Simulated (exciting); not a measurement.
# Core excitons at the O K edge of Al2O3, part 2 of 3

How far do the exchange and direct terms reshape the O K edge of Al2O3?

exciting sodium; X-ray absorption, core-level Bethe-Salpeter equation, exchange and statically screened direct term, Tamm-Dancoff, all-electron LAPW+lo LDA.

So far. Step 3 (A richer basis for the empty states): Against the first ground state the total energy moves by -11 meV an atom and the gap by 0.00 eV.

## 4. Screening, kernels and BSE for O atom 4

The absorber has 6 Al at 2.18 Å (trigonal prismatic, site symmetry -6m2).

Input file input.xml:

```
<input>
  <title>Al2O3</title>
  <structure speciespath="." autormt="false" epslat="1.0e-5">
    <crystal>
      <basevect>5.4505842057 0.0000000000 0.0000000000</basevect>
      <basevect>-2.7252921030 4.7203443876 0.0000000000</basevect>
      <basevect>0.0000000000 0.0000000000 17.6439088190</basevect>
    </crystal>
    <species speciesfile="Al.xml" rmt="1.910">
      <atom coord="0.0000000000 0.0000000000 0.8500076700"/>
      <atom coord="0.0000000000 0.0000000000 0.1499923300"/>
    </species>
    <species speciesfile="O.xml" rmt="1.384">
      <atom coord="0.3333333333 0.6666666667 0.7776830800"/>
      <atom coord="0.6666666667 0.3333333333 0.0000000000"/>
      <atom coord="0.3333333333 0.6666666667 0.2223169200"/>
    </species>
  </structure>
  <groundstate do="skip" xctype="LDA_PW" ngridk="6 6 2" rgkmax="7" gmaxvr="14" nempty="8" swidth="0.001" maxscl="100" epsengy="1e-5"/>
  <xs xstype="BSE" ngridk="6 6 1" ngridq="6 6 1" vkloff="0.097 0.273 0.493" rgkmax="7" nempty="29" gqmax="3" lmaxapwwf="5" lmaxemat="2" broad="0.01654" tevout="true">
    <energywindow intv="18.113 19.730" points="439"/>
    <screening screentype="full" nempty="50"/>
    <BSE xas="true" xasspecies="2" xasatom="2" xasedge="K" bsetype="singlet" nstlxas="1 25"/>
    <qpointset>
      <qpoint>0 0 0</qpoint>
    </qpointset>
    <plan>
      <doonly task="xsgeneigvec"/>
      <doonly task="writepmatxs"/>
      <doonly task="scrgeneigvec"/>
      <doonly task="scrwritepmat"/>
      <doonly task="screen"/>
      <doonly task="scrcoulint"/>
      <doonly task="exccoulint"/>
    </plan>
  </xs>
</input>
```

Input file input.xml for the last start (plan only):

```
  <plan>
    <doonly task="bse"/>
  </plan>
```

The run is started by

```sh
$ OMP_NUM_THREADS=1 mpirun -n 2 exciting
$ OMP_NUM_THREADS=2 exciting
```

Numbers of over 12 decimals in the logs are rounded to 6 here.

Log:

```text
| EXCITING SODIUM started for task xsgeneigvec ( 301)                          =
One-shot GS runs for BSE calculations
One-shot GS runs for k+qmt/2 grids
Info(xsgeneigvec): Generating eigenvectors for Q-point      1
Info(xsgeneigvec): Generation of eigenvectors finished
| EXCITING SODIUM started for task writepmatxs ( 320)                          =
Info(writepmatxs): Momentum matrix elements finished
| EXCITING SODIUM started for task scrgeneigvec ( 401)                         =
One-shot GS runs for BSE calculations
One-shot GS runs for k+qmt/2 grids
Info(xsgeneigvec): Generating eigenvectors for Q-point      1
Using screening GS parameters.
Info(xsgeneigvec): Generation of eigenvectors finished
| EXCITING SODIUM started for task scrwritepmat ( 420)                         =
Info(writepmatxs): Momentum matrix elements finished
Info(scrwritepmat): Momentum matrix elements for screening finished
| EXCITING SODIUM started for task screen ( 430)                               =
Info(screenlauncher): Calculating screening for unshifted q-grid.
Info(screenlauncher): Number of q points:      10
Info(screenlauncher): lowest (partially)  unoccupied state:     19
Info(screenlauncher): highest (partially) occupied state  :     18
Info(screenlauncher): number of occupied states considered:   18
Info(screenlauncher): number of unoccupied states considered:   51
Info(screenlauncher): Starting loop over q-points
Info(screenlauncher): Screening for unshifted q-grid finished
Info(screenlauncher): Screening finished
| EXCITING SODIUM started for task scrcoulint ( 440)                           =
Info(scrcoulintlauncher): Setting up screened Coulomb interaction matrix W.
Info(scrcoulintlauncher): Using momentum transfer vectors from list :   1 to  1
Info(scrcoulintlauncher): Calculating screened Coulomb interaction matrix W
Info(scrcoulintlauncher): Momentum transfer list index: iqmt=  1
Info(scrcoulintlauncher): Momentum transfer: vqmtl=   0.000   0.000   0.000
Info(scrcoulintlauncher): Calculating RR block of W
Info(scrcoulint): Inspecting occupations...
Info(setranges_modxs): Number of non-reduced k-points:       36
Info(setranges_modxs): Number of states considered:       48
Info(setranges_modxs): Number of (partially) occupied states:        2
Info(setranges_modxs): Highest (partially) occupied states:       18
Info(setranges_modxs): Number of (partially) unoccupied states:       30
Info(setranges_modxs): Lowest (partially) unoccupied states:       19
Info(scrcoulint): Selecting transitions...
Info(select_transitions): Inspecting transitions in the  band interval:
  lowest occupied state:   1
  highest occupied state:   2
  lowest unoccupied state:  19
  highest unoccupied state:  43
  Opening gap with a scissor of:      0.000/H      0.000/eV
Info(select_transitions): Number of participating transitions:    1800
Info(scrcoulint): Size of file SCCLI will be about     0.024810 GB
Info(scrcoulint): Using q-grid
Info(scrcoulint): Number of reduced q-points:     10
Info(scrcoulint): Number of non-reduced q-points:     36
Info(scrcoulint): Calculating W(G1,G2,qr) fourier coefficients
Info(scrcoulint): Calculating W matrix elements
Info(scrcoulintlauncher): Screened coulomb interaction finished for iqmt=   1
| EXCITING SODIUM started for task exccoulint ( 441)                           =
Info(exccoulintlauncher): Setting up exchange interaction matrix V.
Info(exccoulintlauncher): Using momentum transfer vectors from list :   1 to  1
Info(exccoulintlauncher):Calculating exchange interaction matrix V
Info(exccoulintlauncher): Momentum transfer list index: iqmt=  1
Info(exccoulintlauncher): Momentum transfer: vqmtl=   0.000   0.000   0.000
Info(exccoulintlauncher): Calculating RR block of V
Info(exccoulint): Inspecting occupations...
Info(setranges_modxs): Number of non-reduced k-points:       36
Info(setranges_modxs): Number of states considered:       48
Info(setranges_modxs): Number of (partially) occupied states:        2
Info(setranges_modxs): Highest (partially) occupied states:       18
Info(setranges_modxs): Number of (partially) unoccupied states:       30
Info(setranges_modxs): Lowest (partially) unoccupied states:       19
Info(exccoulint): Selecting transitions...
Info(select_transitions): Inspecting transitions in the  band interval:
  lowest occupied state:   1
  highest occupied state:   2
  lowest unoccupied state:  19
  highest unoccupied state:  43
  Opening gap with a scissor of:      0.000/H      0.000/eV
Info(select_transitions): Number of participating transitions:    1800
Info(exccoulint): Size of file EXCLI will be about     0.024810 GB
Info(exccoulint): Generating plane wave matrix elements for momentum transfer iqmt=   1
  Timing (in seconds)	   :     379.471
Info(exccoulint): Generating V matrix elements
Info(exccoulint): Zeroing Coulomb potential at G+qmt index:  1
Info(exccoulintlauncher): Exchange interaction finished for iqmt=   1
| EXCITING SODIUM started for task bse ( 445)                                  =
Info(bselauncher): Init time:    0.504554
Info(bselauncher): Setting up and diagonalizing BSE Hamiltonian.
Info(bselauncher): Using momentum transfer vectors from list :   1 to  1
Info(bselauncher): Distributing qmt-points over   1 processes.
Info(bselauncher): BSE type: singlet
Info(bselauncher): Momentum transfer list index: iqmt=  1
Info(bselauncher): Momentum transfer: vqmtl=   0.000   0.000   0.000
Info(bse): Inspecting occupations...
Info(setranges_modxs): Number of non-reduced k-points:       36
Info(setranges_modxs): Number of states considered:       48
Info(setranges_modxs): Number of (partially) occupied states:        2
Info(setranges_modxs): Highest (partially) occupied states:       18
Info(setranges_modxs): Number of (partially) unoccupied states:       30
Info(setranges_modxs): Lowest (partially) unoccupied states:       19
Info(select_transitions): Inspecting transitions in the  band interval:
  lowest occupied state:   1
  highest occupied state:   2
  lowest unoccupied state:  19
  highest unoccupied state:  43
  Opening gap with a scissor of:      0.000/H      0.000/eV
Info(select_transitions): Number of participating transitions:    1800
Info(bse): Selecting transitions...
Info(bse):bsegap (eV):   505.201429
Info(bse): Assembling BSE matrix
  RR/RA blocks of global BSE-Hamiltonian:
  Size of the Hamiltonian:    1800
  Number of k-points:      36
  Distributing matrix to   1 processes
  Local matrix shape   1800 x  1800
Info(bse): max local RAM needed for BSE matrices ~     0.048280 GB
Info(setup_bse_block): Setting up RR part of hamiltonian
Info(setup_bse_block): Singlet spin state
Info(bse): Diagonalizing RR Hamiltonian (TDA)
Info(bse): Invoking Lapack routine ZHEEVR
      1800 eigen solutions found in the interval:
         i1=       1 i2=    1800
Info(bse): Writing excition energies and oscillator strengths to text file.
Info(makespectrum_dist): Making spectrum using formula for coupling with time reversed AR basis.
Info(makespectrum_dist): Using formalism for vanishing momentum transfer.
Info(writederived): Writing quantities derived from the macroscopic dielectric function.
Info(bselauncher): Spectrum finished for iqmt=  1
Info(bselauncher): All done for BSE type singlet
```

Run time: 20 min. Hardware: 2 MPI ranks of Arm Neoverse V1, shared host.

Wall time by task: xsgeneigvec 34 s, writepmatxs 7 s, scrgeneigvec 35 s, scrwritepmat 5.8 s, screen 5 min, scrcoulint 6.7 min, exccoulint 6.4 min, bse 7.9 s.

The O K spectrum of O atom 4 (energy from the Kohn–Sham onset, core level to the lowest empty state found on the meshes used, 504.88 eV; the ground-state mesh sets it, and the shifted mesh has its lowest transition 0.32 eV above it; Im ε scaled to the maximum of the singlet run; cut below the end of the band set):

| E (eV) | isotropic | ε ⊥ c | ε ∥ c |
| --- | --- | --- | --- |
| -4.5 | 0.03 | 0.03 | 0.02 |
| -4.0 | 0.04 | 0.04 | 0.02 |
| -3.5 | 0.05 | 0.06 | 0.03 |
| -3.0 | 0.06 | 0.07 | 0.04 |
| -2.5 | 0.09 | 0.11 | 0.04 |
| -2.0 | 0.13 | 0.17 | 0.06 |
| -1.5 | 0.24 | 0.31 | 0.08 |
| -1.0 | 0.53 | 0.74 | 0.11 |
| -0.5 | 1.18 | 1.68 | 0.18 |
| 0.0 | 1.20 | 1.62 | 0.36 |
| 0.5 | 1.05 | 1.12 | 0.91 |
| 1.0 | 0.81 | 0.67 | 1.10 |
| 1.5 | 0.62 | 0.47 | 0.91 |
| 2.0 | 0.72 | 0.47 | 1.22 |
| 2.5 | 0.83 | 0.42 | 1.63 |
| 3.0 | 0.76 | 0.36 | 1.56 |
| 3.5 | 0.52 | 0.32 | 0.94 |
| 4.0 | 0.50 | 0.37 | 0.74 |
| 4.5 | 0.60 | 0.63 | 0.52 |
| 5.0 | 0.93 | 1.15 | 0.50 |
| 5.5 | 0.60 | 0.68 | 0.44 |
| 6.0 | 0.38 | 0.39 | 0.36 |
| 6.5 | 0.29 | 0.26 | 0.34 |
| 7.0 | 0.24 | 0.17 | 0.37 |
| 7.5 | 0.22 | 0.14 | 0.39 |
| 8.0 | 0.21 | 0.15 | 0.31 |
| 8.5 | 0.23 | 0.24 | 0.22 |
| 9.0 | 0.25 | 0.27 | 0.22 |
| 9.5 | 0.27 | 0.28 | 0.24 |
| 10.0 | 0.25 | 0.28 | 0.19 |
| 10.5 | 0.16 | 0.17 | 0.14 |
| 11.0 | 0.11 | 0.11 | 0.12 |
| 11.5 | 0.08 | 0.07 | 0.11 |
| 12.0 | 0.07 | 0.06 | 0.09 |
| 12.5 | 0.07 | 0.07 | 0.07 |
| 13.0 | 0.07 | 0.06 | 0.07 |
| 13.5 | 0.06 | 0.06 | 0.06 |
| 14.0 | 0.04 | 0.04 | 0.04 |
| 14.5 | 0.04 | 0.04 | 0.04 |
| 15.0 | 0.05 | 0.05 | 0.05 |
| 15.5 | 0.06 | 0.07 | 0.05 |
| 16.0 | 0.07 | 0.09 | 0.05 |
| 16.5 | 0.07 | 0.08 | 0.04 |
| 17.0 | 0.06 | 0.06 | 0.04 |
| 17.5 | 0.07 | 0.08 | 0.05 |
| 18.0 | 0.10 | 0.11 | 0.08 |
| 18.5 | 0.11 | 0.10 | 0.13 |
| 19.0 | 0.12 | 0.09 | 0.17 |

Maxima (height): -0.3 eV (1.28), 2.6 eV (0.84), 5.0 eV (0.94) and 9.6 eV (0.27).

The Hamiltonian has 1800 rows. The lowest groups of eigenvalues and the brightest ones, on the scale above (the program counts from the shifted mesh's onset, 0.32 eV higher). Core spinors bring spin-forbidden partners, so dark means forbidden by spin or by symmetry, and the shifted mesh splits states that symmetry would keep together:

| energy (eV) | states within 10 meV | relative strength |
| --- | --- | --- |
| -1.452 | 2 | 0.0010 |
| -0.625 | 1 | dark |
| -0.597 | 1 | 0.42 |
| -0.447 | 1 | dark |
| -0.396 | 1 | 0.82 |
| -0.144 | 1 | dark |
| -0.117 | 1 | 0.42 |
| 0.130 | 1 | 0.32 |
| 0.399 | 1 | 0.27 |
| 0.767 | 1 | 0.50 |
| 5.024 | 4 | 1.00 |

## 5. Screening, kernels and BSE for O atom 3

The absorber has nearest neighbours 3 Al at 1.80 Å (site symmetry 3m). The screening of the first site is kept.

input.xml: that of step 4 with these lines changed.

```diff
@@ -20,5 +20,5 @@
   <xs xstype="BSE" ngridk="6 6 1" ngridq="6 6 1" vkloff="0.097 0.273 0.493" rgkmax="7" nempty="29" gqmax="3" lmaxapwwf="5" lmaxemat="2" broad="0.01654" tevout="true">
-    <energywindow intv="18.113 19.730" points="439"/>
+    <energywindow intv="18.078 19.695" points="439"/>
     <screening screentype="full" nempty="50"/>
-    <BSE xas="true" xasspecies="2" xasatom="2" xasedge="K" bsetype="singlet" nstlxas="1 25"/>
+    <BSE xas="true" xasspecies="2" xasatom="1" xasedge="K" bsetype="singlet" nstlxas="1 25"/>
     <qpointset>
@@ -27,7 +27,3 @@
     <plan>
-      <doonly task="xsgeneigvec"/>
       <doonly task="writepmatxs"/>
-      <doonly task="scrgeneigvec"/>
-      <doonly task="scrwritepmat"/>
-      <doonly task="screen"/>
       <doonly task="scrcoulint"/>
```

Input file input.xml for the last start (plan only):

```
  <plan>
    <doonly task="bse"/>
  </plan>
```

Log:

```text
| EXCITING SODIUM started for task writepmatxs ( 320)                          =
Info(writepmatxs): Momentum matrix elements finished
| EXCITING SODIUM started for task scrcoulint ( 440)                           =
Info(scrcoulintlauncher): Setting up screened Coulomb interaction matrix W.
Info(scrcoulintlauncher): Using momentum transfer vectors from list :   1 to  1
Info(scrcoulintlauncher): Calculating screened Coulomb interaction matrix W
Info(scrcoulintlauncher): Momentum transfer list index: iqmt=  1
[...]
Info(setup_bse_block): Setting up RR part of hamiltonian
Info(setup_bse_block): Singlet spin state
Info(bse): Diagonalizing RR Hamiltonian (TDA)
Info(bse): Invoking Lapack routine ZHEEVR
      1800 eigen solutions found in the interval:
         i1=       1 i2=    1800
Info(bse): Writing excition energies and oscillator strengths to text file.
Info(makespectrum_dist): Making spectrum using formula for coupling with time reversed AR basis.
Info(makespectrum_dist): Using formalism for vanishing momentum transfer.
Info(writederived): Writing quantities derived from the macroscopic dielectric function.
Info(bselauncher): Spectrum finished for iqmt=  1
Info(bselauncher): All done for BSE type singlet
```

Run time: 13 min. Hardware: 2 MPI ranks.

Wall time by task: writepmatxs 7.9 s, scrcoulint 6.7 min, exccoulint 6.4 min, bse 9.2 s.

The O K spectrum of O atom 3 (energy from the Kohn–Sham onset, core level to the lowest empty state found on the meshes used, 503.93 eV; the ground-state mesh sets it, and the shifted mesh has its lowest transition 0.32 eV above it; Im ε scaled to the maximum of the singlet run; cut below the end of the band set):

| E (eV) | isotropic | ε ⊥ c | ε ∥ c |
| --- | --- | --- | --- |
| -4.5 | 0.02 | 0.02 | 0.02 |
| -4.0 | 0.02 | 0.02 | 0.02 |
| -3.5 | 0.03 | 0.03 | 0.03 |
| -3.0 | 0.04 | 0.03 | 0.04 |
| -2.5 | 0.05 | 0.04 | 0.06 |
| -2.0 | 0.07 | 0.06 | 0.09 |
| -1.5 | 0.13 | 0.09 | 0.21 |
| -1.0 | 0.19 | 0.15 | 0.28 |
| -0.5 | 0.28 | 0.30 | 0.23 |
| 0.0 | 0.47 | 0.54 | 0.34 |
| 0.5 | 0.72 | 0.79 | 0.58 |
| 1.0 | 0.83 | 0.94 | 0.63 |
| 1.5 | 0.84 | 0.93 | 0.67 |
| 2.0 | 0.97 | 1.06 | 0.78 |
| 2.5 | 0.90 | 0.96 | 0.80 |
| 3.0 | 0.72 | 0.71 | 0.76 |
| 3.5 | 0.64 | 0.65 | 0.60 |
| 4.0 | 0.61 | 0.63 | 0.57 |
| 4.5 | 0.58 | 0.61 | 0.52 |
| 5.0 | 0.66 | 0.64 | 0.69 |
| 5.5 | 0.48 | 0.47 | 0.51 |
| 6.0 | 0.36 | 0.38 | 0.33 |
| 6.5 | 0.28 | 0.29 | 0.26 |
| 7.0 | 0.28 | 0.29 | 0.25 |
| 7.5 | 0.28 | 0.28 | 0.28 |
| 8.0 | 0.25 | 0.24 | 0.28 |
| 8.5 | 0.23 | 0.21 | 0.26 |
| 9.0 | 0.18 | 0.18 | 0.17 |
| 9.5 | 0.14 | 0.14 | 0.13 |
| 10.0 | 0.14 | 0.15 | 0.13 |
| 10.5 | 0.14 | 0.14 | 0.13 |
| 11.0 | 0.13 | 0.12 | 0.13 |
| 11.5 | 0.13 | 0.11 | 0.17 |
| 12.0 | 0.16 | 0.12 | 0.24 |
| 12.5 | 0.16 | 0.15 | 0.18 |
| 13.0 | 0.14 | 0.15 | 0.13 |
| 13.5 | 0.13 | 0.14 | 0.11 |
| 14.0 | 0.13 | 0.14 | 0.12 |
| 14.5 | 0.14 | 0.12 | 0.16 |
| 15.0 | 0.13 | 0.11 | 0.15 |
| 15.5 | 0.14 | 0.13 | 0.16 |
| 16.0 | 0.13 | 0.13 | 0.13 |
| 16.5 | 0.12 | 0.13 | 0.10 |
| 17.0 | 0.12 | 0.13 | 0.09 |
| 17.5 | 0.15 | 0.16 | 0.11 |
| 18.0 | 0.15 | 0.17 | 0.13 |
| 18.5 | 0.16 | 0.17 | 0.14 |
| 19.0 | 0.17 | 0.18 | 0.14 |

Maxima (height): 2.2 eV (1.00), 5.0 eV (0.66), 7.2 eV (0.29) and 12.3 eV (0.16).

The Hamiltonian has 1800 rows. The lowest groups of eigenvalues and the brightest ones, on the scale above (the program counts from the shifted mesh's onset, 0.32 eV higher). Core spinors bring spin-forbidden partners, so dark means forbidden by spin or by symmetry, and the shifted mesh splits states that symmetry would keep together:

| energy (eV) | states within 10 meV | relative strength |
| --- | --- | --- |
| -1.204 | 2 | 0.45 |
| -0.434 | 2 | 0.27 |
| -0.109 | 2 | 0.45 |
| 0.085 | 2 | 0.36 |
| 0.323 | 2 | 0.38 |
| 0.437 | 1 | dark |
| 0.453 | 1 | 0.99 |
| 0.666 | 1 | 0.66 |
| 0.835 | 1 | 1.00 |
| 1.025 | 2 | 0.55 |
| 1.345 | 1 | 0.66 |
| 2.274 | 2 | 0.63 |
| 5.161 | 2 | 0.55 |

## 6. Independent particles

input.xml: that of step 5 with these lines changed.

```diff
@@ -22,3 +22,3 @@
     <screening screentype="full" nempty="50"/>
-    <BSE xas="true" xasspecies="2" xasatom="1" xasedge="K" bsetype="singlet" nstlxas="1 25"/>
+    <BSE xas="true" xasspecies="2" xasatom="1" xasedge="K" bsetype="IP" nstlxas="1 25"/>
     <qpointset>
@@ -27,5 +27,3 @@
     <plan>
-      <doonly task="writepmatxs"/>
-      <doonly task="scrcoulint"/>
-      <doonly task="exccoulint"/>
+      <doonly task="bse"/>
     </plan>
```

The run is started by

```sh
$ OMP_NUM_THREADS=2 exciting
```

Log:

```text
| EXCITING SODIUM started for task bse ( 445)                                  =
Info(bselauncher): Init time:    0.510797
Info(bselauncher): Setting up and diagonalizing BSE Hamiltonian.
Info(bselauncher): Using momentum transfer vectors from list :   1 to  1
Info(bselauncher): Distributing qmt-points over   1 processes.
Info(bselauncher): BSE type: IP
Info(bselauncher): Momentum transfer list index: iqmt=  1
Info(bselauncher): Momentum transfer: vqmtl=   0.000   0.000   0.000
Info(bse): Inspecting occupations...
Info(setranges_modxs): Number of non-reduced k-points:       36
[...]
highest unoccupied state:  43
  Opening gap with a scissor of:      0.000/H      0.000/eV
Info(select_transitions): Number of participating transitions:    1800
Info(bse): Selecting transitions...
Info(bse):bsegap (eV):   504.250497
Info(bse): IP requested, nothing much to do
Info(bse): Writing excition energies and oscillator strengths to text file.
Info(makespectrum_dist): Making spectrum using formula for coupling with time reversed AR basis.
Info(makespectrum_dist): Using formalism for vanishing momentum transfer.
Info(writederived): Writing quantities derived from the macroscopic dielectric function.
Info(bselauncher): Spectrum finished for iqmt=  1
Info(bselauncher): All done for BSE type IP
```

The job ended after 1.5 s (2 threads).

Maxima (height): 5.6 eV (0.46), 7.7 eV (0.84), 9.3 eV (0.64), 12.1 eV (0.30) and 13.8 eV (0.28); 1 lower ones aren't listed. Against the singlet run the r.m.s. difference is 90 %. Moving the earlier curve by +5.5 eV leaves 30 %. The highest maximum lies at 7.7 eV (0.84), against 2.2 eV (1.00).

## 7. Exchange alone

input.xml: that of step 6 with these lines changed.

```diff
@@ -22,3 +22,3 @@
     <screening screentype="full" nempty="50"/>
-    <BSE xas="true" xasspecies="2" xasatom="1" xasedge="K" bsetype="IP" nstlxas="1 25"/>
+    <BSE xas="true" xasspecies="2" xasatom="1" xasedge="K" bsetype="RPA" nstlxas="1 25"/>
     <qpointset>
```

The run is started by

```sh
$ OMP_NUM_THREADS=2 exciting
```

Log:

```text
| EXCITING SODIUM started for task bse ( 445)                                  =
Info(bselauncher): Init time:    0.508220
Info(bselauncher): Setting up and diagonalizing BSE Hamiltonian.
Info(bselauncher): Using momentum transfer vectors from list :   1 to  1
Info(bselauncher): Distributing qmt-points over   1 processes.
Info(bselauncher): BSE type: RPA
Info(bselauncher): Momentum transfer list index: iqmt=  1
Info(bselauncher): Momentum transfer: vqmtl=   0.000   0.000   0.000
Info(bse): Inspecting occupations...
Info(setranges_modxs): Number of non-reduced k-points:       36
[...]
Info(setup_bse_block): Setting up RR part of hamiltonian
Info(setup_bse_block): Using RPA approximation
Info(bse): Diagonalizing RR Hamiltonian (TDA)
Info(bse): Invoking Lapack routine ZHEEVR
      1800 eigen solutions found in the interval:
         i1=       1 i2=    1800
Info(bse): Writing excition energies and oscillator strengths to text file.
Info(makespectrum_dist): Making spectrum using formula for coupling with time reversed AR basis.
Info(makespectrum_dist): Using formalism for vanishing momentum transfer.
Info(writederived): Writing quantities derived from the macroscopic dielectric function.
Info(bselauncher): Spectrum finished for iqmt=  1
Info(bselauncher): All done for BSE type RPA
```

The job ended after 10 s (2 threads).

Maxima (height): 5.6 eV (0.45), 7.8 eV (0.82), 9.3 eV (0.65), 10.2 eV (0.60) and 13.8 eV (0.28); 1 lower ones aren't listed. Against the independent-particle run the r.m.s. difference is 3 %.

(Continued in part 3 of 3.)

[Banner, clock and machine lines of the logs are left out without a mark of their own.]

[Logs are printed without paths, hosts, clocks, repeated set-up lines and the standing remarks that a program may print on its own settings, such as how far it seeks lower states.]

[Hosts, paths, dates, database ids (printed as entryN), source tags and the programs' standing remarks are cut or masked in the printed files.]
